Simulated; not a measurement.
# Bilayer HfBrN: surface electronic structure, part 3 of 3

Aim: the bands that angle-resolved photoemission would see on bilayer HfBrN, and the vacuum level. Spin–orbit coupling is left out of the bands unless a step names it.

DFT, PBEsol, plane-wave PAW, default files, scalar-relativistic.

So far, gap on the k-mesh (eV): step 3 (relaxation) 1.87.

**4. Layer-resolved bands, DOS and potential (continued)**

Broadened DOS, unweighted empty DOS against E, zero at the valence-band maximum; read off at these points:

```csv
E (eV),"broadened DOS, unweighted empty DOS (states/eV/cell)"
-0.94,0
-0.84,0
-0.74,0
-0.54,0
-0.44,0
-0.34,0
-0.24,0
-0.14,0
-0.04,0
0.06,0
0.16,0
0.26,0
0.36,0
0.46,0
0.56,0
0.76,0
0.86,8.1e-6
0.96,5.2e-5
1.06,2.8e-4
1.16,0.00130
1.36,0.0166
1.46,0.0463
1.56,0.110
1.66,0.224
1.76,0.390
1.96,0.778
2.06,0.933
2.16,1.06
2.26,1.16
2.36,1.27
2.46,1.36
2.66,1.59
2.76,1.92
2.86,2.56
2.96,3.54
3.06,4.72
3.26,6.60
3.36,6.92
3.46,6.91
```

The spectra weight each projected shell by its atomic cross section (Dirac–Hartree–Slater) and angular factor, for unpolarised light with the analyser at 60° from the beam. Broadening, on top of any smearing of the DOS itself: a Gaussian of 0.35 eV and a Lorentzian of 0.1 eV plus 0.05 times the binding energy (full widths), Fermi edge at 77 K. Each atom is damped by exp[−depth/(λ cos θ)], θ = 75° from the normal, λ from the universal curve. Curves are cut 10 eV under the photon energy, above any shell that the free atom's threshold puts out of reach, or at the lower edge of the window: 10 eV at 21.2 eV, 17.1 eV at 40.8 eV, 17.1 eV at 100 eV, 17.1 eV at 1486.7 eV and 17.1 eV at 5950 eV. A star in tables and legends marks shells that hold the states left over by the projection (0.3 % of the filled ones), a stand-in for orbitals that the files don't project on. Dipole terms alone, which is rough above 3 keV; no background, satellites or final-state effects.

Share of each shell in the spectrum's area (%), by photon energy:

```csv
shell,21.2 eV,40.8 eV,100 eV,1486.7 eV,5950 eV
Br 4s,0.0,4.0,6.8,2.5,15.9
Br 4p,58.0,37.4,7.8,4.8,13.8
Hf 5d,18.0,18.7,1.7,2.3,8.3
Hf 4f,0.0,7.6,72.0,89.5,59.1
N 2s,0.0,3.9,3.8,0.7,1.6
N 2p,23.8,28.3,7.8,0.1,0.0
```

Cross sections used, in Mb an electron:

| shell | 21.2 eV | 40.8 eV | 100 eV | 1486.7 eV | 5950 eV |
| --- | --- | --- | --- | --- | --- |
| Br 4s | - | 0.062 | 0.072 | 0.0013 | 7.8e-5 |
| Br 4p | 3.2 | 0.20 | 0.032 | 8.7e-4 | 2.4e-5 |
| Hf 5d | 4.4 | 1.1 | 0.045 | 1.0e-3 | 3.1e-5 |
| Hf 4f | - | 0.078 | 0.39 | 0.0073 | 4.2e-5 |
| N 2s | - | 0.52 | 0.23 | 5.8e-4 | 1.0e-5 |
| N 2p | 3.1 | 1.3 | 0.17 | 2.8e-5 | 1.2e-7 |

Regions along c: top from 20.5 to 27.8 Å, middle from 12.5 to 19.0 Å.

States with weight above 0.08 nearest the zero at K of the zone, within the window kept, -5.8 to 4.4 eV (levels that the program groups as degenerate share a row):

```csv
E (eV),"weight, total","weight, top","weight, middle"
-3.06,2.00,0.12,1.30
-2.98,2.00,0.98,0.01
-2.59,1.00,0.44,0.09
-2.54,1.00,0.45,0.09
-2.48,2.00,0.08,0.92
-1.71,1.00,0.15,0.32
-1.60,2.00,0.74,0.15
-1.52,1.00,0.12,0.38
-0.52,2.00,0.50,0.11
1.86,2.00,0.50,0.26
```

States with weight above 0.08 nearest the zero at Γ of the zone, within the window kept, -5.8 to 4.4 eV (levels that the program groups as degenerate share a row):

| E (eV) | weight, total | weight, top | weight, middle |
| --- | --- | --- | --- |
| -2.73 | 1.00 | 0.29 | 0.23 |
| -2.16 | 1.00 | 0.22 | 0.46 |
| -0.81 | 2.00 | 0.10 | 1.65 |
| -0.70 | 2.00 | 0.56 | 0.79 |
| -0.64 | 2.00 | 0.90 | 0.18 |
| -0.60 | 2.00 | 0.44 | 1.03 |
| -0.31 | 1.00 | 0.27 | 0.17 |
| 0.00 | 1.00 | 0.22 | 0.26 |
| 3.10 | 2.00 | 0.49 | 0.48 |
| 3.10 | 2.00 | 0.50 | 0.47 |

States with weight above 0.08 nearest the zero at M of the zone, within the window kept, -5.8 to 4.4 eV (levels that the program groups as degenerate share a row):

```
E (eV)  weight, total  weight, top  weight, middle
 -2.02           1.00         0.03            0.90
 -1.83           1.00         0.39            0.22
 -1.80           1.00         0.47            0.04
 -1.73           1.00         0.11            0.71
 -1.57           1.00         0.21            0.25
 -1.53           1.00         0.30            0.20
 -1.03           1.00         0.25            0.05
 -1.03           1.00         0.25            0.05
 -0.94           1.00         0.29            0.14
 -0.81           1.00         0.21            0.21
```

The largest force component on a free atom is 0.087 eV/Å. The relaxation held a dispersion term that this run leaves out, so the two needn't agree; the term doesn't enter the levels.

**5. Other settings: scf.initial_density.chi_scale = 0.3 and hamiltonian.hubbard**

This step: DFT, PBEsol, plane-wave PAW, default files, scalar-relativistic; changed: scf.initial_density.chi_scale = 0.3, hamiltonian.hubbard = {"sites": [{"species": "Hf", "l": "d", "u_eff": 8.0}], "double_counting": "fll"}.

Some settings are changed to see whether the read-outs move.

input.yaml

```yaml
crystal:
  lattice:
    - [3.5679542674, -3.0e-10, 0.0]
    - [-1.7839771335, 3.0899390353, 0.0]
    - [0.0, 0.0, 31.5883901647]
  atoms:
    - { symbol: Br, position: [0.0, 0.0, 0.7529860474] }
    - { symbol: Hf, position: [0.6666666667, 0.3333333333, 0.6909671524] }
    - { symbol: "N", position: [0.3333333333, 0.6666666667, 0.6773676162] }
    - { symbol: "N", position: [0.6666666667, 0.3333333333, 0.6229456785] }
    - { symbol: Hf, position: [0.3333333333, 0.6666666667, 0.6093540899] }
    - { symbol: Br, position: [0.0, 0.0, 0.5476038194] }
    - { symbol: Br, position: [0.3333333333, 0.6666666667, 0.4523961806] }
    - { symbol: Hf, position: [0.0, 0.0, 0.3906459101] }
    - { symbol: "N", position: [0.6666666667, 0.3333333333, 0.3770543215] }
    - { symbol: "N", position: [0.0, 0.0, 0.3226323838] }
    - { symbol: Hf, position: [0.6666666667, 0.3333333333, 0.3090328476] }
    - { symbol: Br, position: [0.3333333333, 0.6666666667, 0.2470139526] }
kpoints:
  mp_grid: { grid: [12, 12, 1] }
scf:
  occupations: { method: fermi_dirac, width: 0.02 }
  n_extra_bands: 12
  initial_density: { chi_scale: 0.3 }
hamiltonian:
  xc: pbesol
  pseudopotentials: { kind: paw }
  hubbard: { sites: [{ species: Hf, l: d, u_eff: 8.0 }], double_counting: fll }
output:
  forces: true
  write_potential: true
  volumetric_format: []
  dos:
    projected: true
    de: 0.05
    e_range: [-30, 12]
    method: { smearing: { sigma: 0.12, scheme: gaussian } }
```

The run is started by

```
$ dft run input.yaml --threads 4 --pin off --max-ram 14336MiB --backend cpu --events-out ev --progress --plain --runs-dir out
```

Numbers of over 12 decimals in the logs are rounded to 6 here.

The log of the run:

```text
Br: projections on atomic orbitals take those of the free atom [Ar 3d10] 4s2 4p5, of charge +0.00 (hamiltonian.pseudopotentials.projection_atoms); the dataset's partial waves leave at most 2.8e-6 of an orbital's norm unspanned inside its sphere
Hf: projections on atomic orbitals take those of the free atom [Kr 4d10] 4f14 5s2 5p6 5d2 6s2, of charge +0.00 (hamiltonian.pseudopotentials.projection_atoms); the dataset's partial waves leave at most 4.9e-5 of an orbital's norm unspanned inside its sphere
N: projections on atomic orbitals take those of the free atom [He] 2s2 2p3, of charge +0.00 (hamiltonian.pseudopotentials.projection_atoms); the dataset's partial waves leave at most 9.3e-9 of an orbital's norm unspanned inside its sphere
[...]
Crystal: 12 atoms, lattice volume = 348.254 Å³
Basis set: ecut = 420 eV, 6711 PW (Γ), exchange–correlation on 48×48×432 points (8 copies of the dense FFT grid, shifted against one another)
Bands: 88, of which v1, the nominal top of the filled ones, is band 76 counted from 1 (75 counted from 0)
Symmetry: 12 space group operations
[...]
k-points: 19 of 144
[...]
SCF iter   1: F=—  HF=-75271.687271 eV  |F-HF|=—  |Δ(HF+E_count)|=         —  Δρ=3.70e-1  dr2=3.35e3  ethr=3.10e-3  ⟨swp⟩=16.2  Hψ=11209  notcnv=0
[...]
SCF iter  20: F=-74844.044295 eV  HF=-74844.044295 eV  |F-HF|=1.19e-7  |Δ(HF+E_count)|=   4.22e-7  Δρ=4.76e-6  dr2=4.03e-8  ethr=6.58e-11  ⟨swp⟩=32.3  Hψ=22972  notcnv=0
SCF 1 converged in 20 iterations: F = -74844.044295 eV  dr2 = 4.03e-8
[...]
SCF converged after 20 iterations
Free energy (F): -74844.044295 eV
[...]
Internal energy: -74844.044295 eV  (E = F + TS)
E sigma→0 (E₀):  -74844.044295 eV
Fermi energy:    6.300951 eV
[...]
--- Forces (eV/Å), atoms counted from 1 ---
  atom   1  Br    -0.00000000     0.00000000     0.78291508
  atom   2  Hf    -0.00000000    -0.00000000     0.60124616
  atom   3  N      0.00000000    -0.00000000    -0.17059377
  atom   4  N     -0.00000000     0.00000000     0.17788053
  atom   5  Hf     0.00000000    -0.00000000    -0.51160267
  atom   6  Br     0.00000000    -0.00000000    -0.69004182
  atom   7  Br    -0.00000000     0.00000000     0.69004182
  atom   8  Hf    -0.00000000     0.00000000     0.51160267
  atom   9  N      0.00000000    -0.00000000    -0.17788053
  atom  10  N     -0.00000000     0.00000000     0.17059377
  atom  11  Hf     0.00000000     0.00000000    -0.60124616
  atom  12  Br     0.00000000    -0.00000000    -0.78291508
  max |Σ_I F_I| component: 4.44e-16 eV/Å
--- Band table (eV; the first three rows and the last of 19) ---
  k-point 0: bands = [... 72 lower, 4.0854, 4.0854, 4.4521, 4.7749, 8.1242, 8.2069, 9.4402, 9.5356, ... 8 higher]
  k-point 1: bands = [... 72 lower, 4.0187, 4.0593, 4.6520, 4.8107, 8.4177, 8.4862, 9.4496, 9.5164, ... 8 higher]
  k-point 2: bands = [... 72 lower, 3.8606, 3.9281, 4.5907, 4.6769, 9.1413, 9.1705, 9.3286, 9.4979, ... 8 higher]
  k-point 18: bands = [... 72 lower, 3.3326, 3.4018, 4.2314, 4.2314, 7.7822, 7.7822, 9.0104, 9.0104, ... 8 higher]
Occupation matrices written to <dir>
```

Run time: 49 s. Hardware: 4 threads of Arm Neoverse V1, shared host; peak memory 1.4 GiB.

Numbers from this step:

```
free energy                                                         : -74844.0443 eV
Fermi energy                                                        : 6.301 eV
gap on the k-mesh                                                   : 2.972 eV
share of occupied states in no projected shell                      : 0.004 of the occupied states in the window
ionisation potential, upper face                                    : 6.066 eV
upper vacuum level less the lowest empty level (Kohn–Sham affinity) : 3.094 eV
ionisation potential, lower face                                    : 6.066 eV
```

The DOS has structure finer than the step of the table below, so its rows give means over 1 eV, whole bins alone (the curve runs from -17.3 to 5.42 eV). Peaks (eV: height): total -12.5: 197; Hf 4f -12.5: 196; Br 4p -5.0: 2.29, -4.0: 6.81, -3.1: 5.75, -1.8: 8.34; N 2p -3.8: 5.77, -3.2: 6.08, -1.8: 4.53, -0.8: 6.42; Hf 5d -3.8: 2.72, -3.1: 3.30, 3.6: 1.92, 4.9: 7.53.

* holds the states left over by the projection beside any projected weight of its own. DOS against E, zero at the valence-band maximum; means over each step; 7 of 9 lines; values in states/eV/cell:

```
E (eV)    total    Hf 4f    Br 4p    N 2p   Hf 5d     N 2s   Hf 6s
   -16   0.0409        0   1.7e-4  8.9e-5  1.2e-4  0.00493  0.0144
   -15     3.13   0.0120   0.0325  0.0141  0.0860    0.183   0.536
   -14     6.02    0.168   0.0306  0.0269   0.376    0.560   0.245
   -13     22.6     18.6  0.00909  0.0504   0.716     2.75   0.222
   -12     40.2     37.1   0.0206  0.0801   0.630     1.99   0.147
   -11  0.00427  0.00215   1.3e-5  1.3e-5  5.2e-4  0.00140  6.9e-5
   -10        0        0        0       0       0        0       0
    -9        0        0        0       0       0        0       0
    -8        0        0        0       0       0        0       0
    -7        0        0        0       0       0        0       0
    -6    0.163   3.0e-4   0.0480  0.0588  0.0294   1.1e-4  0.0238
    -5     4.14  0.00881     1.38    1.46   0.652   0.0293   0.473
    -4     11.4   0.0138     5.00    3.67    1.89    0.138   0.373
    -3     10.7   0.0176     4.34    3.78    2.10   0.0652   0.129
    -2     11.5   0.0249     6.59    3.25    1.33   0.0408  0.0830
    -1     8.94   0.0223     3.63    4.20   0.857  0.00904  0.0355
     0     1.14  0.00289    0.366   0.670  0.0639   5.8e-4  0.0112
     1        0        0        0       0       0        0       0
     2        0        0        0       0       0        0       0
     3    0.683   3.1e-4   0.0395  0.0409   0.544  0.00993  0.0172
     4     3.03  0.00172    0.114   0.253    2.05    0.104   0.185
```

The two runs compared:

```
                                                                quantity  this run  base run  difference
                                   ionisation potential, upper face (eV)     6.066    6.0556      0.0104
upper vacuum level less the lowest empty level (Kohn–Sham affinity) (eV)    3.0944    4.1902       -1.10
                                                  gap on the k-mesh (eV)    2.9715    1.8655        1.11
```

One result that differs is the gap on the k-mesh, 2.97 eV against 1.87 eV.

The ionisation potential, upper vacuum level less the lowest empty level (Kohn–Sham affinity) and gap on the k-mesh move by 1.11 eV at most against the base run.

**6. Summary of results**

| Item | Value |
| --- | --- |
| ionisation potential | 6.06 eV |
| electron affinity (Kohn–Sham) | 4.19 eV |
| Hf 5d centre of the filled part above −10 eV, from the plotted curve, layer 3 | -3.29 eV |

The valence top of bilayer HfBrN lies 6.06 eV below the vacuum and the lowest empty level 4.19 eV. The gap on the path is indirect, from a point between K and Γ to K. At 21.2 eV the valence spectrum has its highest listed peaks within 9.55 eV at 1.9 eV (Br 4p) and 4.0 eV (Br 4p). At 1486.7 eV the valence spectrum has its highest listed peak within 13 eV at 11.0 eV (Hf 4f). The shell named is the one with most of the intensity, cross sections included, not always the one with most states there. In the main run, from 1486.7 eV towards hard X-rays the Br 4s share grows by 13 points, as its cross section falls more slowly with photon energy than those of the shells it gains on. The structure comes from a computed Materials Project entry, not from a measurement. Semilocal functionals put filled localised shells such as Hf 4f too near the top of the filled states. Spin–orbit coupling is left out, which matters for the heavy atoms here. The affinity uses the Kohn–Sham gap, which is too small, so the true affinity is lower and the true ionisation potential usually higher.

[Logs are printed without paths, hosts, clocks, repeated set-up lines and the standing remarks that a program may print on its own settings, such as how far it seeks lower states.]

[Hosts, paths, dates, database ids (printed as entryN), source tags and the programs' standing remarks are cut or masked in the printed files.]

[Maps of the electrostatic potential energy from the program leave out the sawtooth potential of an applied field or a dipole correction, so their vacuum need not be flat; work functions include it.]
